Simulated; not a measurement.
## Cu (fcc) as a reference phase

Wanted: Cu (fcc) at rest, in the settings of the defect cells.

Method: plane-wave PAW DFT, LDA; relaxation of a reference phase for chemical potentials; PAW set soft_1.

### 1. Set-up

Symmetry: Fm-3m, No. 225, cubic system. The conventional cell has a = 3.615 Å, b = 3.615 Å, c = 3.615 Å, α = 90.00°, β = 90.00°, γ = 90.00°. Cu has 12 Cu at 2.56 Å nearest.

### 2. Reference phase

Lattice and positions are set free, within the symmetry that the program keeps.

File lda/input.yaml:

```yaml
crystal:
  lattice:
    - [0.0, 1.80748, 1.80748]
    - [1.80748, 0.0, 1.80748]
    - [1.80748, 1.80748, 0.0]
  atoms:
    - { symbol: Cu, position: [0.0, 0.0, 0.0] }
basis:
  ecutwfc: 420
  xc_grid: 2
hamiltonian:
  xc: lda
  pseudopotentials: { kind: paw, paw: { folder: soft_1 }, xc_functional: pbe }
kpoints:
  mp_grid: { grid: [18, 18, 18] }
scf:
  occupations: { method: fermi_dirac, width: 0.05 }
  max_iter: 150
output:
  forces: true
  stress: true
relax:
  f_tol: 0.01
  max_steps: 60
  cell: {}
checkpoint:
  write: "../lda.run"
  compress: false
  write_wavefunctions: false
  write_every: 100000
```

Run with:

```sh
dft run input.yaml --threads 2 --pin off --max-ram 7536MiB --backend cpu --events-out ev --progress --plain --runs-dir out
```

Numbers of over 12 decimals in the logs are rounded to 6 here.

The program printed:

```text
[... repeated set-up lines and file paths are left out, and long positions are rounded to six places ...]
Engine: dft, aarch64-unknown-linux-gnu
Pseudopotentials: kind: paw
Pseudopotential: Cu, paw, valence charge 19, recommended cutoff 420 eV (normal), soft_1/Cu.paw
Functional definition: SPW92
  exchange = slater_x
  correlation = pw_c
Crystal: 1 atoms, lattice volume = 11.810 Å³
Basis set: ecut = 420 eV, 259 PW (Γ), exchange–correlation on 36×36×36 points (8 copies of the dense FFT grid, shifted against one another)
Bands: 14, of which v1, the nominal top of the filled ones, is band 10 counted from 1 (9 counted from 0)
Symmetry: 48 space group operations
Space group: Fm-3m (ITA 225), of the structure as read, at distance tolerance 2.3e-5 Å
k-points: 195 of 5832
Non-local potential: Cu, projectors of the file, l = 0: 3, l = 1: 2, l = 2: 3, l = 3: 1
PAW form: soft (Blöchl's): semilocal exchange-correlation on the pseudo side does not see the compensation charge
PAW frozen core: Cu, regenerated for the run's functional, and the local potential with it (the file was generated under x = pbe(κ = 0.804, μ = 0.219515), c = pbe(β = 0.066725))
PAW one-centre angular grid: Cu, 590 points (default); XC on 64 Gauss nodes
Initial density: superposition of atomic densities (chi_scale 0.1, normalization cell)
Initial wavefunctions: pseudopotential atomic-orbital guess
Functional: x = slater, c = lda
SCF iter   1: F=—  HF=-6556.828763 eV  |F-HF|=—  |Δ(HF+E_count)|=         —  Δρ=3.00e-1  dr2=6.20e0  ethr=3.10e-3  ⟨swp⟩=5.7  Hψ=13496  notcnv=0
preconditioner: auto → none  [metal: Δε(μ)=0.018 eV  Ē_g=15.734 eV  σ=0.050 eV  W_gap=0.09  n_scr=0 (ndim 8)  ℏωp=35.8 eV  f_vac=0.000  D(μ)=0.53/eV (n_scr^D=0)]
SCF iter   2: F=—  HF=-6555.705435 eV  |F-HF|=—  |Δ(HF+E_count)|=    1.12e0  Δρ=3.35e-2  dr2=9.76e-2  ethr=3.10e-3  ⟨swp⟩=2.5  Hψ=6548  notcnv=0  defer=42
SCF iter   3: F=—  HF=-6555.687459 eV  |F-HF|=—  |Δ(HF+E_count)|=   1.80e-2  Δρ=1.78e-2  dr2=2.49e-2  ethr=5.14e-4  ⟨swp⟩=2.0  Hψ=4637  notcnv=0  defer=51
SCF iter   4: F=—  HF=-6555.684432 eV  |F-HF|=—  |Δ(HF+E_count)|=   3.03e-3  Δρ=1.02e-3  dr2=4.93e-5  ethr=1.31e-4  ⟨swp⟩=2.0  Hψ=3464  notcnv=0  defer=51
SCF iter   5: F=—  HF=-6555.684466 eV  |F-HF|=—  |Δ(HF+E_count)|=   3.36e-5  Δρ=7.95e-5  dr2=1.91e-7  ethr=2.60e-7  ⟨swp⟩=2.0  Hψ=3826  notcnv=0  defer=51
SCF iter   6: F=-6555.684466 eV  HF=-6555.684466 eV  |F-HF|=5.04e-8  |Δ(HF+E_count)|=   3.52e-7  Δρ=3.24e-5  dr2=7.77e-8  ethr=5.26e-10  ⟨swp⟩=4.0  Hψ=8270  notcnv=0
SCF 1 converged in 6 iterations: F = -6555.684466 eV  dr2 = 7.77e-8
  greatest PAW one-centre occupation: 1.000 electrons in one spin orbital (limit 2), on the Cu atom at site 0 (counted from 0), in its partial waves of l = 0
relax step   1: F+E_penalty+E_count = -6555.68446635 eV  Δ(F+E_penalty+E_count) = +0.000e0 eV  max|allowed force component| = 0.000e0 eV/Å  Δτ_max = 0.0000 Å  P = -12.423 GPa  Ω = 11.810 Å³  (6 SCF iters, dr2 threshold 1.00e-7 eV, accepted)
[... the SCF cycles and remarks between the steps are left out from here to the last step ...]
relax step   2: F+E_penalty+E_count = -6555.71452121 eV  Δ(F+E_penalty+E_count) = -3.005e-2 eV  max|allowed force component| = 0.000e0 eV/Å  Δτ_max = 0.0000 Å  P = -6.517 GPa  Ω = 11.314 Å³  energy of the carried Pulay correction = +2.886e-4 eV  (6 SCF iters, dr2 threshold 1.00e-7 eV, accepted)
relax step   3: F+E_penalty+E_count = -6555.72348073 eV  Δ(F+E_penalty+E_count) = -8.960e-3 eV  max|allowed force component| = 0.000e0 eV/Å  Δτ_max = 0.0000 Å  P = +1.347 GPa  Ω = 10.812 Å³  energy of the carried Pulay correction = +5.929e-4 eV  (6 SCF iters, dr2 threshold 1.00e-7 eV, accepted)
relax step   4: F+E_penalty+E_count = -6555.72374748 eV  Δ(F+E_penalty+E_count) = -2.667e-4 eV  max|allowed force component| = 0.000e0 eV/Å  Δτ_max = 0.0000 Å  P = -0.105 GPa  Ω = 10.895 Å³  energy of the carried Pulay correction = +5.418e-4 eV  (5 SCF iters, dr2 threshold 1.00e-7 eV, accepted)
relax step   5: F+E_penalty+E_count = -6555.72375316 eV  Δ(F+E_penalty+E_count) = -5.688e-6 eV  max|allowed force component| = 0.000e0 eV/Å  Δτ_max = 0.0000 Å  P = -0.002 GPa  Ω = 10.889 Å³  energy of the carried Pulay correction = +5.454e-4 eV  (4 SCF iters, dr2 threshold 2.73e-8 eV, accepted)
Initial wavefunctions: pseudopotential atomic-orbital guess (no wavefunctions were taken with the density)
iter 1 solved again at ethr=2.39e-9 eV; its pass at ethr=3.10e-3 eV (dr2=4.55e-7 eV) is discarded
SCF iter   1: F=—  HF=-6555.723200 eV  |F-HF|=—  |Δ(HF+E_count)|=         —  Δρ=1.72e-4  dr2=3.71e-7  ethr=2.39e-9  ⟨swp⟩=2.9  Hψ=21676  notcnv=0
SCF iter   2: F=—  HF=-6555.723201 eV  |F-HF|=—  |Δ(HF+E_count)|=   3.33e-7  Δρ=1.64e-4  dr2=1.76e-6  ethr=1.95e-9  ⟨swp⟩=2.0  Hψ=4595  notcnv=0
SCF iter   3: F=—  HF=-6555.723201 eV  |F-HF|=—  |Δ(HF+E_count)|=   1.28e-7  Δρ=1.47e-4  dr2=9.57e-7  ethr=1.95e-9  ⟨swp⟩=2.0  Hψ=4596  notcnv=0
SCF iter   4: F=—  HF=-6555.723200 eV  |F-HF|=—  |Δ(HF+E_count)|=   3.06e-7  Δρ=2.08e-6  dr2=1.83e-10  ethr=1.95e-9  ⟨swp⟩=2.2  Hψ=4278  notcnv=0
SCF iter   5: F=—  HF=-6555.723200 eV  |F-HF|=—  |Δ(HF+E_count)|=  4.64e-11  Δρ=7.49e-7  dr2=1.67e-11  ethr=1.00e-12  ⟨swp⟩=2.2  Hψ=4394  notcnv=0
SCF iter   6: F=-6555.723200 eV  HF=-6555.723200 eV  |F-HF|=0.00e0  |Δ(HF+E_count)|=    0.00e0  Δρ=7.80e-8  dr2=3.06e-13  ethr=1.00e-12  ⟨swp⟩=4.0  Hψ=8991  notcnv=0
SCF 6 converged in 6 iterations: F = -6555.723200 eV  dr2 = 3.06e-13
relax step   6: F+E_penalty+E_count = -6555.72320049 eV  Δ(F+E_penalty+E_count) = +5.527e-4 eV  max|allowed force component| = 0.000e0 eV/Å  Δτ_max = 0.0000 Å  P = -0.002 GPa  Ω = 10.889 Å³  stress off target by 2.35e-3 GPa  SCF on the basis re-selected at this cell (its energy is not comparable with the rows above)  (6 SCF iters)
basis re-selected at this cell: Δ(F+E_penalty+E_count) = +5.527e-4 eV, ΔP = -0.001 GPa vs the last step (what re-selecting the basis moved, of the pressure what is left beyond the Pulay correction that the steps carried, after the strain that the cell walked [...]
SCF converged after 6 iterations
Free energy (F): -6555.723200 eV
Harris-Foulkes:  -6555.723200 eV  (|F-HF|=0.00e0)
Internal energy: -6555.720417 eV  (E = F + TS)
E sigma→0 (E₀):  -6555.721809 eV
Entropy (-TS):   -0.002783 eV (-2.783 meV/atom)
Fermi energy:    17.660234 eV
--- Per-component energies (eV) ---
  E_band       = -342.605357
  E_kinetic    = 264.297350
  E_local      = -4355.120908  (includes V_loc(G=0)·N_el)
  E_nonlocal   = 892.483426
  E_hartree    = 1843.845857
  E_xc         = -69.662722
  E_vxc        = -90.312057  (∫ρ·V_xc dr)
  E_paw        = -1745.073214  (= ΣΔE_a)
  E_vpaw       = -741.645889  (= ΣTr[D̂ρ^β])
  E_aug_tail   = 0.001052  (compensation charges beyond the density's cutoff)
  E_ewald      = -3386.940919
  E_core_change = 0.449661  (= ΣΔE_core)
  E_smearing   = -0.002783  (= −TS)
  E_closure    = -0.000000  (closes the sum)
  Σ components = -6555.723200   (vs F -6555.723200, Δ=0.00e0)
--- Forces (eV/Å), atoms counted from 1 ---
  atom   1  Cu    -0.00000000     0.00000000    -0.00000000
  max |Σ_I F_I| component: 4.93e-32 eV/Å
--- Stress (GPa, compression-positive) ---
       -0.002354      -0.000000       0.000000
       -0.000000      -0.002354      -0.000000
        0.000000      -0.000000      -0.002354
  P = ⅓ Tr σ = -0.0024 GPa (-0.024 kbar)
--- Relaxed structure (5 steps of the walk, 5 accepted, 1 SCFs on fresh bases) ---
  F+E_penalty+E_count = -6555.72320049 eV   max|allowed force component| = 0.000e0 eV/Å   (the final SCF, on the basis selected at the relaxed cell)
  cell:  # Å, volume = 10.8889 Å³
    - [0, 1.759210, 1.759210]
    - [1.759210, 0, 1.759210]
    - [1.759210, 1.759210, 0]
  atoms:
    - { symbol: Cu, position: [0.0, 0.0, 0.0] }
```

The job ended after 10 s (2 threads of Arm Neoverse V2, shared host; peak memory 0.3 GiB; 9.8 s of CPU time).

The steps of the relaxation:

| step | energy less that of the first step (eV) | largest force component (eV/Å) | pressure (GPa) | volume (Å³) |
| --- | --- | --- | --- | --- |
| 1 | 0.0000 | 0.0000 | -12.42 | 11.81 |
| 2 | -0.0301 | 0.0000 | -6.52 | 11.31 |
| 3 | -0.0390 | 0.0000 | 1.35 | 10.81 |
| 4 | -0.0393 | 0.0000 | -0.10 | 10.89 |
| 5 | -0.0393 | 0.0000 | 0.00 | 10.89 |
| 6* | -0.0387 | 0.0000 | 0.00 | 10.89 |

Relaxation steps marked * repeat the geometry before them on a plane-wave basis chosen anew for their cell, so energy and pressure can jump there.

| conventional cell, symmetrised | before | after | change |
| --- | --- | --- | --- |
| a (Å) | 3.615 | 3.518 | -2.7 % |
| b (Å) | 3.615 | 3.518 | -2.7 % |
| c (Å) | 3.615 | 3.518 | -2.7 % |
| volume (Å³/atom) | 11.81 | 10.89 | -7.8 % |

The relaxed structure:

```cif
data_structure
_symmetry_space_group_name_H-M 'P 1'
_symmetry_Int_Tables_number 1
_cell_length_a 2.4879
_cell_length_b 2.4879
_cell_length_c 2.4879
_cell_angle_alpha 60.000
_cell_angle_beta 60.000
_cell_angle_gamma 60.000
_cell_volume 10.89
loop_
_atom_site_label
_atom_site_type_symbol
_atom_site_fract_x
_atom_site_fract_y
_atom_site_fract_z
_atom_site_occupancy
Cu1 Cu 0.00000 0.00000 0.00000 1
```

Numbers from this step:

| Item | Value |
| --- | --- |
| energy per atom on the program's zero | -6555.7218 eV |

The relaxation ends with a pressure of 0.00 GPa.

### 3. Outcome

```json
{
  "volume per atom, start and end": "11.81 and 10.89 Å³",
  "cell vectors at the end, lengths": "2.488, 2.488, 2.488 Å"
}
```

The cell shrank by 7.8 % in volume. The energy per atom is on the program's own zero and has a meaning only in differences between runs alike.

[Logs are printed without paths, hosts, clocks, repeated set-up lines and the standing remarks that a program may print on its own settings, such as how far it seeks lower states.]

[Elemental Th, Pa, Ac and Ra were run at their measured lattice, without relaxation.]

[Hosts, paths, dates, database ids (printed as entryN), source tags and the programs' standing remarks are cut or masked in the printed files.]
